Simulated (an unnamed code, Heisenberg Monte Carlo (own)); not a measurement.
**MnSb: checking a spin model with pencil and paper**

The couplings of MnSb come from one DFT run. What ordering temperature do they give in mean field, and can the program's values be reproduced by hand?

Program: the unnamed code. Level of theory: PBE; plane-wave spin-polarised DFT, collinear, default PAW files, exchange couplings from one run's states. Results are calculated unless marked as measured.

The database entry behind the starting cell differs from later determinations by our own check (a about 0.5 % long), so it need not match the best structure at ambient conditions.

In doubt: couplings from runs with rigid moments are approximate, which bears on exchange couplings and what follows from them.

## (1) Set-up

It takes space group P6_3/mmc (No. 194, hexagonal). Conventional cell: a = 4.150 Å, b = 4.150 Å, c = 5.780 Å, α = 90.00°, β = 90.00°, γ = 120.00°. Mn has 6 Sb at 2.80 Å and 2 Mn at 2.89 Å nearest. Sb has 6 Mn at 2.80 Å nearest. Farther neighbours are not listed.

## (2) The couplings

input.yaml reads:

```yaml
crystal:
  lattice:
    - [4.15, 0.0, 0.0]
    - [-2.075, 3.5940054257, 0.0]
    - [0.0, 0.0, 5.78]
  atoms:
    - { symbol: Mn, position: [0.0, 0.0, 0.0], spin: 3.4 }
    - { symbol: Mn, position: [0.0, 0.0, 0.5], spin: 3.4 }
    - { symbol: Sb, position: [0.3333333333, 0.6666666667, 0.25] }
    - { symbol: Sb, position: [0.6666666667, 0.3333333333, 0.75] }
magnetization:
  spin_polarized: true
kpoints:
  mp_grid: { grid: [12, 12, 8] }
  band_path:
    path:
      - [0.0, 0.0, 0.0]
      - [0.5, 0.0, 0.0]
      - [0.3333333333, 0.3333333333, 0.0]
      - [0.0, 0.0, 0.0]
      - [0.0, 0.0, 0.5]
      - [0.5, 0.0, 0.5]
      - [0.3333333333, 0.3333333333, 0.5]
    npoints: 11
hamiltonian:
  xc: pbe
scf:
  occupations: { method: fermi_dirac, width: 0.15 }
  lower_state_search: "off"
output:
  write_bands: true
  eigenstates:
    nscf_kmesh: { grid: [12, 12, 8] }
    top_band: c60
    exchange_couplings: { magnetic: [{ species: Mn }], moments: rigid }
checkpoint:
  read: ground.run
```

The run is started by

```console
dft run input.yaml --threads 2 --pin off --max-ram 5120MiB --backend cpu --events-out ev --progress --plain --runs-dir out
```

Numbers of over 12 decimals in the logs are rounded to 6 here.

The program printed:

```text
[...]
k-point 0 ↑: bands = [... 26 lower, 9.4778, 9.4778, 10.2117, 10.2117, 11.5536, 12.5400, 12.5400, 14.3296, ... 8 higher]
  k-point 1 ↑: bands = [... 26 lower, 9.4281, 9.4281, 10.1244, 10.1244, 11.4769, 12.6747, 12.6747, 14.1714, ... 8 higher]
  k-point 2 ↑: bands = [... 26 lower, 9.2809, 9.2809, 9.9293, 9.9293, 11.3041, 13.0071, 13.0071, 13.2088, ... 8 higher]
  k-point 94 ↓: bands = [... 26 lower, 12.5317, 12.5317, 12.7742, 12.7742, 13.1510, 13.1510, 13.4628, 13.4628, ... 8 higher]
[key lines of the parts left out:]
SCF converged after 3 iterations
Magnetization: 6.6444 μB (33.3222 up, 26.6778 down)
Free energy (F): -20766.723144 eV
Fermi energy:    12.056091 eV
```

Elapsed: 3 min, on 2 threads of Arm Neoverse N1, shared host; peak memory 1 GiB.

This run about the ferromagnetic state, at rigid moments, gave the couplings below. The convention is E = −Σ J_ij e_i·e_j over ordered pairs of unit vectors, so every pair counts twice and J > 0 favours parallel moments. The Mn atoms that carry the moments see the same couplings, so one of them stands for all; s is +1 for neighbours whose moment is parallel in this state and −1 for opposed ones.

```
distance (Å)  neighbours z   s  J (meV)
        2.89             2  +1     14.4
        4.15             6  +1     4.84
        5.06            12  +1    0.473
        5.78             2  +1    -3.43
        7.12            12  +1   0.0664
        7.19             6  +1   -0.473
        7.75            12  +1     1.32
        8.30             6  +1    0.171
        8.67             2  +1   -0.405
        8.79            12  +1   -0.272
        9.22             6  +1    0.579
        9.22             6  +1     1.09
```

Shells beyond 9.22 Å are left out: from this cut on the running sum stays, over the next shells, within 2.5 % of the sum out to 11.4 Å, so closeness to the program's value is partly built in; the exercise shows the formula.

## (3) Mean-field temperature

Replace the neighbours of one spin by their thermal mean, ⟨e_j⟩ = s_j m ẑ. Since each pair enters the energy twice, the spin feels E = −h e_z with h = 2 J₀ m and J₀ = Σ z s J. A classical unit vector in this field has m = L(h/k_BT), and the Langevin function starts as L(x) ≈ x/3. A solution with m ≠ 0 first appears where 2 J₀/(3 k_BT) = 1.

| distance (Å) | z × s × J | term (meV) | running J₀ (meV) | 2 J₀/3k_B (K) |
| --- | --- | --- | --- | --- |
| 2.89 | 2 × (+1) × (14.4) | 28.8 | 28.8 | 223 |
| 4.15 | 6 × (+1) × (4.84) | 29.0 | 57.8 | 447 |
| 5.06 | 12 × (+1) × (0.473) | 5.68 | 63.5 | 491 |
| 5.78 | 2 × (+1) × (-3.43) | -6.86 | 56.7 | 438 |
| 7.12 | 12 × (+1) × (0.0664) | 0.797 | 57.5 | 444 |
| 7.19 | 6 × (+1) × (-0.473) | -2.84 | 54.6 | 423 |
| 7.75 | 12 × (+1) × (1.32) | 15.8 | 70.5 | 545 |
| 8.30 | 6 × (+1) × (0.171) | 1.03 | 71.5 | 553 |
| 8.67 | 2 × (+1) × (-0.405) | -0.81 | 70.7 | 547 |
| 8.79 | 12 × (+1) × (-0.272) | -3.26 | 67.4 | 522 |
| 9.22 | 6 × (+1) × (0.579) | 3.47 | 70.9 | 548 |
| 9.22 | 6 × (+1) × (1.09) | 6.54 | 77.4 | 599 |

With k_B = 0.08617 meV/K: T = 2 × 77.42 / (3 × 0.08617) = 599 K. The program, summing all shells, gives 602 K.

## (4) A check against total energies

The energy of a collinear order is −Σ z s J a spin, with the signs s of that order. Summed by program over every pair out to 11.4 Å, against the free energies of self-consistent runs at a smearing of 0.15 eV (meV a magnetic atom, above «ferro ++»; q in fractions of the reciprocal vectors of the smallest cell):

| typed order | from the couplings | self-consistent | largest moment (μB) |
| --- | --- | --- | --- |
| antiferro q=(0,0,1/2) +−+− | 58.0 | 39.4 | 3.34 |
| antiferro q=(0,1/2,0) +−+− | 76.2 | 81.6 | 3.24 |
| antiferro q=(0,1/2,0) +−−+ | 112 | 86.7 | 3.37 |
| antiferro +− | 90.0 | 89.6 | 3.33 |
| antiferro q=(0,1/2,1/2) +−+− | 78.4 | 96.9 | 3.30 |

## (5) What came out

* J₀ from the table: 77.4 meV
* mean-field temperature by hand: 599 K
* mean-field temperature of the program: 602 K

The table gives J₀ = 77.4 meV and a mean-field temperature of 599 K, 0.46 % from the program's value. Summed by distance, the neighbours at 4.15 Å support the order most, with 29.0 meV. The negative terms, 4 of 12, work against the order and lower J₀ by 13.8 meV together. The couplings miss the energies of the other orders by up to 47 %; leaving out the last 1 Å of pairs moves the sums by up to 1.52 meV. Fluctuations lower the estimate: 489 K by Tyablikov, 473 K by Monte Carlo (own code), smoothed heat-capacity peak and 525 K by its susceptibility peak, against 602 K in mean field.

**Limits.** This exercise is set only for crystals whose listed pairs give the program's mean-field value within 4 %, so that agreement is no test of the method. Temperatures are for classical spins of fixed length. Couplings at rigid moments can miss size and sign. The cell is a database entry; whether it is the phase that this substance takes at low temperature was not checked, so the results belong to this structure alone. The program's own search for lower states was off in the run that this rests on.

[Logs and program files are shortened in this print: banners, set-up blocks, solver, clock and traceback lines can be left out without a mark of their own.]

[Logs are printed without paths, hosts, clocks, repeated set-up lines and the standing remarks that a program may print on its own settings, such as how far it seeks lower states.]

[Hosts, paths, dates, database ids (printed as entryN), source tags and the programs' standing remarks are cut or masked in the printed files.]

[Where a cell is said to come from a database of computed structures, the database is the Materials Project.]
